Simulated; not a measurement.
# AlN (F-43m): N_Al, q = −2, part 2 of 2

How does the lattice of AlN (F-43m) respond to N_Al at charge −2, and which states lie at the filling edge? The model is a cell of 54 host atoms with 1 Al taken out and 1 N put in.

Plane-wave PAW DFT, r2SCAN; relaxation and single points of a defect supercell at fixed charge in a uniform background.

So far. Step 2 (Geometry, r2SCAN): Among the atoms that came to bonding distance: N36–N35 1.48 Å (from 1.89).

## (3) Single point

Level of this step: plane-wave PAW DFT, r2SCAN; single point of a charged defect supercell on the structure relaxed with r2SCAN; PAW set soft_1.

The relaxed structure is kept and the sampling changed to a 2×2×2 shifted mesh. This run also reports how far each state near the gap is spread.

The sampling is now a 2×2×2 shifted mesh.

qm2.point/input.yaml

```yaml
crystal:
  checkpoint: "../qm2.relax.run"
  host: checkpoint
total_charge: -2
basis:
  ecutwfc: 500
  xc_grid: 2
hamiltonian:
  xc: r2scan
  pseudopotentials: { kind: paw, paw: { folder: soft_1 } }
kpoints:
  mp_grid: { grid: [2, 2, 2], shift: [0.5, 0.5, 0.5] }
scf:
  occupations: { method: fermi_dirac, width: 0.01 }
  max_iter: 60
output:
  forces: true
  eigenvalues: true
  charged_corrections:
    epsilon: 4.64
    static_epsilon: 8.51
    defect_position: [0.333333, 0.666667, 0.666667]
  eigenstates: { localisation: true }
  populations: true
  band_densities: [{ bands: [v1, v1] }, { bands: [c1, c1] }]
  write_density: true
  write_potential: true
  volumetric_format: npy
  elf: true
checkpoint:
  read: "../qm2.relax.run"
  write: "../qm2.point.run"
  compress: false
  write_wavefunctions: false
  write_every: 100000
```

Started as:

```bash
$ dft run input.yaml --threads 4 --pin off --max-ram 7536MiB --backend cpu --events-out ev --progress --plain --runs-dir out
```

Numbers of over 12 decimals in the logs are rounded to 6 here.

The program printed:

```text
[...]
crystal.checkpoint: the structure is that of <dir>, a `relax` run, at its step 20: its result, under r2scan at a charge of -2 e; 54 atoms read, 0 with a starting moment; crystal.structure_sha256 for this input is
[...]
Crystal: 54 atoms, lattice volume = 563.102 Å³
Basis set: ecut = 500 eV, 14331 PW (Γ), exchange–correlation on 144×144×144 points (8 copies of the dense FFT grid, shifted against one another)
Bands: 164, of which v1, the nominal top of the filled ones, is band 110 counted from 1 (109 counted from 0)
Symmetry: 1 space group operations
[...]
k-points: 4 of 8 (time reversal used)
[...]
SCF iter   8: F=-24883.713431 eV  HF=-24883.713431 eV  |F-HF|=2.66e-8  |Δ(HF+E_count)|=   2.84e-9  Δρ=2.44e-6  dr2=3.80e-8  dr2_τ=4.13e-9  ethr=4.55e-11  ⟨swp⟩=14.2  Hψ=4156  notcnv=0
SCF 1 converged in 8 iterations: F = -24883.713431 eV  dr2 = 3.80e-8
[...]
SCF converged after 8 iterations
Free energy (F): -24883.713431 eV
[...]
Internal energy: -24883.713431 eV  (E = F + TS)
E sigma→0 (E₀):  -24883.713431 eV
Fermi energy:    9.659960 eV
[...]
--- Forces (eV/Å), atoms counted from 1 ---
  atom   1  Al     0.03290953     0.03210887     0.06287127
  atom   2  N     -0.04719779    -0.03884240    -0.04868286
  [... 10 atoms left out ...]
  atom  13  Al     0.02314044    -0.03028664    -0.02185846
  [... 4 atoms left out ...]
  atom  18  N     -0.25623269     0.03018471    -0.15936495
  [... 4 atoms left out ...]
  atom  23  Al     0.05311823     0.02603931     0.02333197
  [... 1 atom left out ...]
  atom  25  Al    -0.03211037     0.02130135    -0.02321525
  [... 4 atoms left out ...]
  atom  30  N      0.02833612    -0.25526285    -0.15849075
  atom  31  Al     0.08788057     0.08304584     0.05115147
  [... 2 atoms left out ...]
  atom  34  N      0.01164428     0.01271364    -0.09461011
  atom  35  N     -0.06886851    -0.06518031     0.16576625
  atom  36  N      0.08020270     0.08331010     0.04001884
  [... 16 atoms left out ...]
  atom  53  Al     0.02519595     0.04816987     0.02556273
  [... 1 atom left out ...]
  max |Σ_I F_I| component: 2.58e-2 eV/Å
--- Charged-cell corrections in eV (Makov–Payne, q = -2.000 e, ε = 4.640 of the electrons, 8.510 with the ions) ---
[...]
E_corr1          = +2.170906  (monopole, q²α_M/2εL)
  F Makov-Payne    = n/a  (the rows are of the electrons' constant alone; dft place-levels tells what screens the charge)
[...]
--- Band table (eV) ---
[...]
[... further k-points left out ...]
--- Löwdin populations: 54 sites ---
  site symbol       q [e]
     0     Al      1.9053
     1      N      6.0609
  [... 10 atoms left out ...]
    12     Al      1.9014
  [... 4 atoms left out ...]
    17      N      5.9759
  [... 4 atoms left out ...]
    22     Al      1.8925
  [... 1 atom left out ...]
    24     Al      1.9013
  [... 4 atoms left out ...]
    29      N      5.9762
    30     Al      1.9019
  [... 2 atoms left out ...]
    33      N      6.1002
    34      N      5.2847
    35      N      5.7082
  [... 16 atoms left out ...]
    52     Al      1.8925
  [... 1 atom left out ...]
  spilling = 0.008465 (of n_electrons = 220.000000)
--- Band densities, each state counted as filled ---
  window                                       electrons  max residual (eV)  cut levels
  bands: [v1, v1]                               2.000000             2.0e-9           0
  bands: [c1, c1]                               2.000000             1.6e-4           0
```

Wall time 40 s (4 threads of Arm Neoverse V2, shared host); peak memory 2.5 GiB; 2.6 min of CPU time.

Reading the cycles: dr2 is the Hartree energy of the density residual (eV), the measure of convergence; HF is the Harris–Foulkes estimate of the energy, which meets the free energy F at convergence.

Under r2SCAN at a 2×2×2 shifted mesh the largest force component on this structure is 0.26 eV/Å, so it isn't at rest in these settings.

States next to the filling edge at the first k-point, on the run's own zero (eigenstates.tsv). The participation number counts the atoms that a state is spread over, of 54; bands count from 0.

```
spin  band  energy (eV)  occupation  participation  largest share on  share
both   104        6.377        2.00           16.4               N34   0.18
both   105        6.431        2.00           11.0               N34   0.25
both   106        7.156        2.00            8.8               N18   0.20
both   107        7.301        2.00            8.3               N34   0.20
both   108        8.299        2.00            4.4               N34   0.44
both   109        8.912        2.00            4.2               N35   0.44
both   110       10.355        0.00            4.0               N35   0.45
both   111       11.611        0.00           46.5              Al41   0.04
both   112       11.733        0.00           45.7              Al11   0.04
both   113       11.803        0.00           47.7              Al11   0.03
both   114       11.944        0.00           49.7               N40   0.04
```

Under r2SCAN at the first k-point of a 2×2×2 shifted mesh, the highest filled state is spread over 4 of 54 atoms, and the lowest empty one, 1.44 eV above it, is spread over 4 of 54 atoms.

Löwdin populations of the atoms near the centre, and their excess over far atoms of the same element, which can also hold differences between inequivalent host sites (the log counts sites from 0):

```
atom  distance from the centre (Å)  electrons  excess
 N35                          0.84      5.285  -0.780
 N36                          1.92      5.708  -0.357
 N34                          2.11      6.100   0.035
 N18                          2.14      5.976  -0.089
 N30                          2.15      5.976  -0.089
Al13                          3.02      1.901  -0.008
Al25                          3.02      1.901  -0.008
Al31                          3.04      1.902  -0.007
```

Smooth density of the highest filled band in the ac plane at fractional y = 0.667, through the centre, with atoms of Al and N within 0.45 Å of it.

Ten steps, logarithmic in the rise over the least value, from '_' (0.0 Å⁻³) to '@' (1.4 Å⁻³), each cell a mean:
```
________........____________________________________
____......::::::..__......__________________________
____....::::====--....::::..________________________
____........==**++--__::::....______________________
____..::..__::++##==::........______________________
____..::..__==##%%**::....__________________________
____......__==##@@@@++......________________________
______....__..==####**::__....______________________
______________..--====::____________________________
__________________..::..____________________________
____________________________________________________
____________________________________________________
____________________......__________________________
____________________________________________________
____________________________________________________
____________________________________________________
____________________________________________________
____________________________________________________
____________________________________________________
____________________________________________________
____________________________________________________
____________________________________________________
____________________________________________________
____________________________________________________
```
Columns run along a (9.3 Å), rows up along c (9.3 Å). Atoms in or near the plane, at fractional coordinates: Al at (0.01, 0.99), Al at (0.00, 0.33), Al at (0.00, 0.67), Al at (0.33, 0.00), Al at (0.34, 0.33), N at (0.32, 0.77), Al at (0.66, 0.00), Al at (0.66, 0.33), Al at (0.67, 0.66).

Smooth density of the lowest empty band in the ac plane at fractional y = 0.667, through the centre, with atoms of Al and N within 0.45 Å of it.

Values in units of 1e-1 Å⁻³, 13 rows by 16 columns, each cell a mean:
```
0.0 0.0 0.0 0.1 0.0 0.0 0.0 0.0 0.0 0.0 0.0 0.0 0.0 0.0 0.0 0.0
0.0 0.1 0.1 0.6 0.6 0.0 0.0 0.1 0.1 0.1 0.0 0.0 0.0 0.0 0.0 0.1
0.0 0.3 0.2 1.0 6.8 1.8 0.3 0.3 0.4 0.2 0.1 0.0 0.0 0.0 0.0 0.1
0.0 0.1 0.2 0.1 1.6 1.3 1.1 0.2 0.3 0.3 0.1 0.0 0.0 0.0 0.0 0.0
0.0 0.0 0.0 0.0 0.0 0.0 0.1 0.1 0.0 0.1 0.0 0.0 0.0 0.0 0.0 0.0
0.0 0.0 0.0 0.0 0.0 0.0 0.0 0.0 0.0 0.0 0.0 0.0 0.0 0.0 0.0 0.0
0.0 0.0 0.0 0.0 0.0 0.0 0.0 0.0 0.0 0.0 0.0 0.0 0.0 0.0 0.0 0.0
0.0 0.0 0.0 0.0 0.0 0.0 0.0 0.0 0.0 0.0 0.0 0.0 0.0 0.0 0.0 0.0
0.0 0.0 0.0 0.0 0.0 0.0 0.0 0.0 0.0 0.0 0.0 0.0 0.0 0.0 0.0 0.0
0.0 0.0 0.0 0.0 0.0 0.0 0.0 0.0 0.0 0.0 0.0 0.0 0.0 0.0 0.0 0.0
0.0 0.0 0.0 0.0 0.0 0.0 0.0 0.0 0.0 0.0 0.0 0.0 0.0 0.0 0.0 0.0
0.0 0.0 0.0 0.0 0.0 0.0 0.0 0.0 0.0 0.0 0.0 0.0 0.0 0.0 0.0 0.0
0.0 0.0 0.0 0.0 0.0 0.0 0.0 0.0 0.0 0.0 0.0 0.0 0.0 0.0 0.0 0.0
```
Columns run along a (9.3 Å), rows up along c (9.3 Å). Atoms in or near the plane, at fractional coordinates: Al at (0.01, 0.99), Al at (0.00, 0.33), Al at (0.00, 0.67), Al at (0.33, 0.00), Al at (0.34, 0.33), N at (0.32, 0.77), Al at (0.66, 0.00), Al at (0.66, 0.33), Al at (0.67, 0.66).

Valence density in the ac plane at fractional y = 0.667, through the centre, with atoms of Al and N within 0.45 Å of it. It is the smooth field of the valence electrons, not physical close to the nuclei.

Ten steps, logarithmic in the rise over the least value, from '_' (0.0 e/Å³) to '@' (3.4 e/Å³), each cell a mean:
```
....::--------::....::----------::....::----------::
------------====----------::::::----------::::::----
++++====--==++++++++++++==::..::--==++++==--::..::==
++****++==++##%%##**####**==::::--==******==--::::==
++******==++%%@@@@%%##%%##**==----==**####**++----==
++******++==##@@@@@@%%####**++----==**##%%##**==----
--++++++==--++%%@@@@##******++==::::==**####**++--..
__::====--::::==**##**++======--..__::==++++++==--..
....::--::..__..--====--::::----::....::----------::
------::..______....::..____..::::--------::::::::--
==++++==::..____..::::::..____..--==++++==--::..::--
++******==::....::--======::....--==******++--::::--
++**####**==--::--==******++--::--==**####**++--::--
==**######++==::--++**####**++--::==++######**==----
--++********==::..--++**##**++==..::==****##**++--..
__--==++++++==::__..--++****++==..__::==++++++==--..
....----------::....::--========::....::----------..
--------::::::::--------------------------::::::::--
++++++==--....::==++++++--::::::--==++++==--::..::--
++******==--::::==++****++==::::--==******++--::::--
++**####**==----==**######++==::--==**####**++--::--
==**######++==--==++##%%##**++--::==++##%%##**++----
--++******++==::::==**####**++==..::==**####**++--..
__::==++++++==::__..==++++++++==..__::==++++++==--..
```
Columns run along a (9.3 Å), rows up along c (9.3 Å). Atoms in or near the plane, at fractional coordinates: Al at (0.01, 0.99), Al at (0.00, 0.33), Al at (0.00, 0.67), Al at (0.33, 0.00), Al at (0.34, 0.33), N at (0.32, 0.77), Al at (0.66, 0.00), Al at (0.66, 0.33), Al at (0.67, 0.66).

From the caveats of place-levels on the r2SCAN run of this state at a 2×2×2 shifted mesh, each cut to its opening words:

- charge −2: it parts from the run that its charge is read beside by 2 carriers, of which the mean alone is read, by its potential at epsilon 4.64, taken for that of held [...]
- charge −2: its alignment with the host at atomic sites is doubtful: the mean over the far sites moves by +0.3265 eV from their farther parts to their nearer, more than [...]

## (4) What came out

| Quantity | Value |
| --- | --- |
| charge | −2 |
| total moment | none, the run has no spin polarisation |
| energy gained in the first finished relaxation of this state as set up | 5.35 eV, from the randomly displaced start |
| largest displacement from the ideal sites | 0.84 Å |
| neighbours of N35 | N 1.48, N 2.20, N 2.20, Al 2.22, Al 2.56, Al 2.56 Å |
| correction by place-levels, image charge and alignment (r2SCAN) | 1.39 eV |
| move of N35 off its site | 0.84 Å |
| highest filled state at the first k-point | spread over 4 of 54 atoms |
| lowest empty state at the first k-point | 1.44 eV above it, spread over 4 of 54 atoms |

What this shows: At charge −2 the cell relaxes by 5.35 eV from its start (a figure that depends in part on that start) in its first finished relaxation; after the last one (r2SCAN) atoms stand up to 0.84 Å from the ideal sites; at the first k-point the highest filled state is spread over 4 of 54 atoms and the lowest empty one lies 1.44 eV above it. place-levels (r2SCAN) holds charge −2 at 0 μB, and puts (−1/−2) at 3.55 eV above the valence top, with a gap of 3.92 eV. The energy fell by 5.352 eV from the randomly displaced start; against the sites as typed, N35 ends farthest off, by 0.84 Å, once the mean shift is taken out. N35 ends 0.84 Å from where it was put, so the defect's name tells the start alone. Against a neutral run at the same places, place-levels reads the difference in charge as narrow (1.19 Å where it is widest against the cell, wide from 1.31 Å); the carrier so read can be that of either run. Limits: r2SCAN makes the gap too small and tends to spread out bound carriers; force components of up to 0.26 eV/Å remain in a run at the final settings.

[Logs are printed without paths, hosts, clocks, repeated set-up lines and the standing remarks that a program may print on its own settings, such as how far it seeks lower states.]

[Hosts, paths, dates, database ids (printed as entryN), source tags and the programs' standing remarks are cut or masked in the printed files.]

[A defect's name tells the site on which it was built; relaxed atoms can leave that site.]

[For some hosts the program warned that the k-mesh of the response run may be too coarse for force constants and the static dielectric constant; such warnings are not shown here.]
